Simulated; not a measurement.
# GaAs (F-43m): given cell or relaxed cell?

Aim: gaps of GaAs (F-43m) at the database cell and after a full relaxation.

Method: PBE, HSE06 and G0W0, plane waves, PAW.

**The experiments to reproduce.**

- Gap 1.51 eV: band-edge emission energy from PL (direct gap at Gamma); photoluminescence, 633 nm excitation; 77 K; bulk crystal (MBE GaAs matrix around a thin InAs wetting layer on semi-insulating GaAs (100)) (“Photoluminescence of InAs/GaAs quantum dots under direct two-photon excitation”, 2020, pmc:7331710).

- Gap 1.42 eV: band-edge photoluminescence emission energy of the GaAs substrate; time-integrated photoluminescence; 300 K; bulk crystal ((001) GaAs substrate beneath GaBiAs epilayers) (“Investigation of the anisotropic electron g factor as a probe of the electronic structure of GaBixAs1-x/GaAs epilayers”, 2014, arxiv:1409.8467).

- Gap 1.412 ± 0.01 eV: direct gap E0 at Gamma from ellipsometry; variable-angle spectroscopic ellipsometry, parametric critical-point fit; 300 K; bulk crystal (semi-insulating GaAs(001) reference substrate with native oxide) (“Evidence of valence band perturbations in GaAsN/GaAs(001): A combined variable-angle spectroscopic ellipsometry and modulated photoreflectance investigation”, 2008, arxiv:0805.2212).

- Gap 1.418 ± 0.005 eV: direct gap E0 at Gamma from PR; modulated photoreflectance, low-field lineshape fit; 300 K; bulk crystal (semi-insulating GaAs(001) reference substrate) (“Evidence of valence band perturbations in GaAsN/GaAs(001): A combined variable-angle spectroscopic ellipsometry and modulated photoreflectance investigation”, 2008, arxiv:0805.2212).

Report form: the programs' logs are mostly left out.

## Step 1: Starting point

Symmetry: F-43m, No. 216, cubic system. The conventional cell has a = 5.654 Å, b = 5.654 Å, c = 5.654 Å, α = 90.00°, β = 90.00°, γ = 90.00°. Nearest to Ga lie 4 As at 2.45 Å. As has 4 Ga at 2.45 Å nearest. Farther neighbours are not listed.

The cell and positions come from the Crystallography Open Database and are kept as given unless a step says otherwise. The default PAW set here is soft_2. Its files were made with PBE.

## Step 2: PBE bands at the given cell

The cheap functional maps the bands first; the places of the edges decide which points the dearer methods must see.

This step: DFT, PBE, plane waves, PAW.

input.yaml

```yaml
crystal:
  lattice:
    - [0.0, 2.82685, 2.82685]
    - [2.82685, 0.0, 2.82685]
    - [2.82685, 2.82685, 0.0]
  atoms:
    - { symbol: Ga, position: [0.0, 0.0, 0.0] }
    - { symbol: As, position: [0.25, 0.25, 0.25] }
kpoints:
  mp_grid: { grid: [8, 8, 8] }
  band_path:
    path:
      - [[0.0, 0.0, 0.0], [-0.5, -0.5, 0.0], [-0.375, -0.375, 0.25]]
      - [[-0.375, 0.0, 0.375], [0.0, 0.0, 0.0], [0.0, 0.0, 0.5], [-0.5, -0.25, 0.25], [-0.5, -0.5, 0.0]]
    npoints: 10
hamiltonian:
  xc: pbe
scf:
  occupations: { method: fermi_dirac, width: 0.02 }
  n_extra_bands: 4
output:
  eigenvalues: true
  write_density: true
  write_potential: true
  elf: true
  volumetric_format: npy
```

The run is started by

```console
$ dft run input.yaml --threads 3 --pin off --max-ram 92160MiB --backend cuda --events-out ev --progress --plain --runs-dir out --devices 1 --max-vram 13GiB  # rebuilt from the run's record
```

Wall time 4.1 s (1 × NVIDIA H100 80GB HBM3 (shared by 6 runs) with 3 threads of AMD EPYC 7R13 (Zen 3), shared host); peak memory 0.92 GiB; 3.5 s of CPU time.

Numbers from this step:

* filled bands: 14
* gap: 0.5155 eV
* valence top at: Γ
* conduction bottom at: Γ
* least direct gap: 0.5155 eV

The gap is direct, at Γ.

## Step 3: The relaxed cell

Cell and ions were relaxed with PBE; that run is not shown. It left this cell:

Symmetry: F-43m, No. 216, cubic system. The conventional cell has a = 5.744 Å, b = 5.744 Å, c = 5.744 Å, α = 90.00°, β = 90.00°, γ = 90.00°. Nearest to Ga lie 4 As at 2.49 Å. Nearest to As lie 4 Ga at 2.49 Å. Farther neighbours are not listed.

## Step 4: PBE at the relaxed cell

The cell differs from the one that the last finished run ended in (a 3.998 → 4.062 Å, b 3.998 → 4.062 Å, c 3.998 → 4.062 Å).

input.yaml, the sections that differ from step 2:

```yaml
crystal:
  lattice:
    - [0.0, 2.8719809611, 2.8719809611]
    - [2.8719809611, 0.0, 2.8719809611]
    - [2.8719809611, 2.8719809611, 0.0]
  atoms:
    - { symbol: Ga, position: [0.0, 0.0, 0.0] }
    - { symbol: As, position: [0.25, 0.25, 0.25] }
output:
  eigenvalues: true
# kpoints, hamiltonian, scf: as in step 2
```

Run time: 6.6 s. Hardware: 1 × NVIDIA H100 80GB HBM3 (shared by 6 runs) with 3 threads; peak memory 0.9 GiB.

This step gave:

```
gap                  : 0.1652 eV
valence top at       : Γ
conduction bottom at : Γ
least direct gap     : 0.1652 eV
```

The gap is direct, at Γ.

## Step 5: HSE06 at the relaxed cell

HSE06 mixes in a quarter of exact exchange at short range. Exchange couples all pairs of k points, which makes a full band path dear, so levels are read on the mesh and at chosen points.

This step: DFT, HSE06, plane waves, PAW.

input.yaml, the sections that differ from step 4:

```yaml
kpoints:
  mp_grid: { grid: [4, 4, 4] }
  band_path:
    path:
      - [0.0, 0.0, 0.0]
      - [-0.5, -0.5, 0.0]
      - [-0.375, -0.375, 0.25]
      - [-0.375, 0.0, 0.375]
      - [0.0, 0.0, 0.5]
      - [-0.5, -0.25, 0.25]
    npoints: 1
hamiltonian:
  xc: hse06
scf:
  occupations: { method: fixed }
  n_extra_bands: 4
# crystal, output: as in step 4
```

The job ended after 8.4 s (1 × NVIDIA H100 80GB HBM3 (shared by 6 runs) with 3 threads; peak memory 1.1 GiB).

Numbers from this step:

| Quantity | Value |
| --- | --- |
| gap | 1.073 eV |
| valence top at | Γ |
| conduction bottom at | Γ |
| least direct gap | 1.073 eV |

The gap stands +0.91 eV against PBE.

## Step 6: G0W0 at the relaxed cell

Now the one-shot GW correction: screening in the RPA, then the self-energy of the levels asked for.

This step: G0W0 on PBE, plane waves, PAW.

input.yaml

```yaml
crystal:
  lattice:
    - [0.0, 2.8719809611, 2.8719809611]
    - [2.8719809611, 0.0, 2.8719809611]
    - [2.8719809611, 2.8719809611, 0.0]
  atoms:
    - { symbol: Ga, position: [0.0, 0.0, 0.0] }
    - { symbol: As, position: [0.25, 0.25, 0.25] }
kpoints:
  mp_grid: { grid: [6, 6, 6] }
hamiltonian:
  xc: pbe
scf:
  occupations: { method: fixed }
gw:
  n_empty_bands: 141
  ecut_chi: 120
  qp_bands: [v2, c2]
  qp_kpoints: band_edges
  screening: { model: contour_deformation }
```

Wall time 14 s (1 × NVIDIA H100 80GB HBM3 (shared by 6 runs) with 3 threads); peak memory 1.2 GiB.

Numbers from this step:

```yaml
bands_summed: 155
rpa_eps_infinity_on_this_mesh_eigenvalues: 995.2, 995.2, 995.2
plane_waves_in_the_screening_matrix: 137
g0w0_gap_on_the_mesh: 0.8716 eV
k_of_the_valence_top: 0, 0, 0
k_of_the_conduction_bottom: 0, 0, 0
starting_gap_on_the_mesh: 0.1627 eV
least_direct_g0w0_gap_on_the_computed_points: 0.8716 eV
```

The gap on the mesh goes from 0.16 eV to 0.87 eV, a correction of +0.71 eV. Between the two edge states, bare exchange in place of the xc potential would open the gap by 5.27 eV, and correlation takes back 4.56 eV.

## Step 7: G0W0 at the given cell

input.yaml, the sections that differ from step 6:

```yaml
crystal:
  lattice:
    - [0.0, 2.82685, 2.82685]
    - [2.82685, 0.0, 2.82685]
    - [2.82685, 2.82685, 0.0]
  atoms:
    - { symbol: Ga, position: [0.0, 0.0, 0.0] }
    - { symbol: As, position: [0.25, 0.25, 0.25] }
gw:
  n_empty_bands: 134
  ecut_chi: 120
  qp_bands: [v2, c2]
  qp_kpoints: band_edges
  screening: { model: contour_deformation }
# kpoints, hamiltonian, scf: as in step 6
```

The job ended after 11 s (1 × NVIDIA H100 80GB HBM3 (shared by 6 runs) with 3 threads; peak memory 1.2 GiB).

Numbers from this step:

- bands summed: 148
- RPA ε∞ on this mesh (eigenvalues): 50.64, 50.64, 50.64
- plane waves in the screening matrix: 137
- G0W0 gap on the mesh: 1.281 eV
- k of the valence top: 0, 0, 0
- k of the conduction bottom: 0, 0, 0
- starting gap on the mesh: 0.5135 eV
- least direct G0W0 gap on the computed points: 1.281 eV

The gap on the mesh goes from 0.51 eV to 1.28 eV, a correction of +0.77 eV. Between the two edge states, bare exchange in place of the xc potential would open the gap by 5.56 eV, and correlation takes back 4.79 eV.

## Step 8: Together

G0W0 rows are gaps on the mesh, lowered by the amount that the mesh misses the start's edges, a rough step that assumes the same correction there.

```csv
level,given cell (eV),relaxed cell (eV),change (eV)
PBE,0.52,0.17,−0.35
HSE06,-,1.07,-
G0W0@PBE,1.28,0.87,−0.41
```

## Step 9: What came out

| Item | Value |
| --- | --- |
| volume change | +4.9 % |
| PBE, given cell | 0.52 eV |
| PBE, relaxed cell | 0.17 eV |
| HSE06, relaxed cell | 1.07 eV |
| G0W0@PBE, relaxed cell | 0.87 eV |
| G0W0@PBE, given cell | 1.28 eV |
| known limits | not at the basis limit; mesh may overstate the screening; no spin-orbit coupling; coarse k mesh |

In words: Relaxation changes the volume by +4.9 % and the gap by −0.35 eV (PBE) and −0.41 eV (G0W0@PBE). Bands and cutoff are finite, so the gap is not at the basis limit. The miss can reach some tenths of an eV and take either sign; the mesh is an error of its own. The 6×6×6 mesh is coarse for this cell (its supercell is 24 Å along the shortest edge). The RPA ε∞ on it, from the PBE start, is 50.64; such meshes misread the long-range screening, most where the gap is narrow. The RPA ε∞ on this mesh reaches over 25; with a narrow direct gap a coarse mesh can overstate it, and the correction is then too small. The many-body steps are scalar-relativistic: spin-orbit coupling is not in them.

[Paths, hosts, dates, memory and timing lines, banners, echoed tables and standing remarks are left out of the program output.]

[Logs are printed without paths, hosts, clocks, repeated set-up lines and the standing remarks that a program may print on its own settings, such as how far it seeks lower states.]

[Runs of the session that timed out or met a known fault of the program may be left out.]

[Cells called generated may have been cut or substituted from an entry of the Crystallography Open Database or the Materials Project.]

[Hosts, paths, dates, database ids (printed as entryN), source tags and the programs' standing remarks are cut or masked in the printed files.]
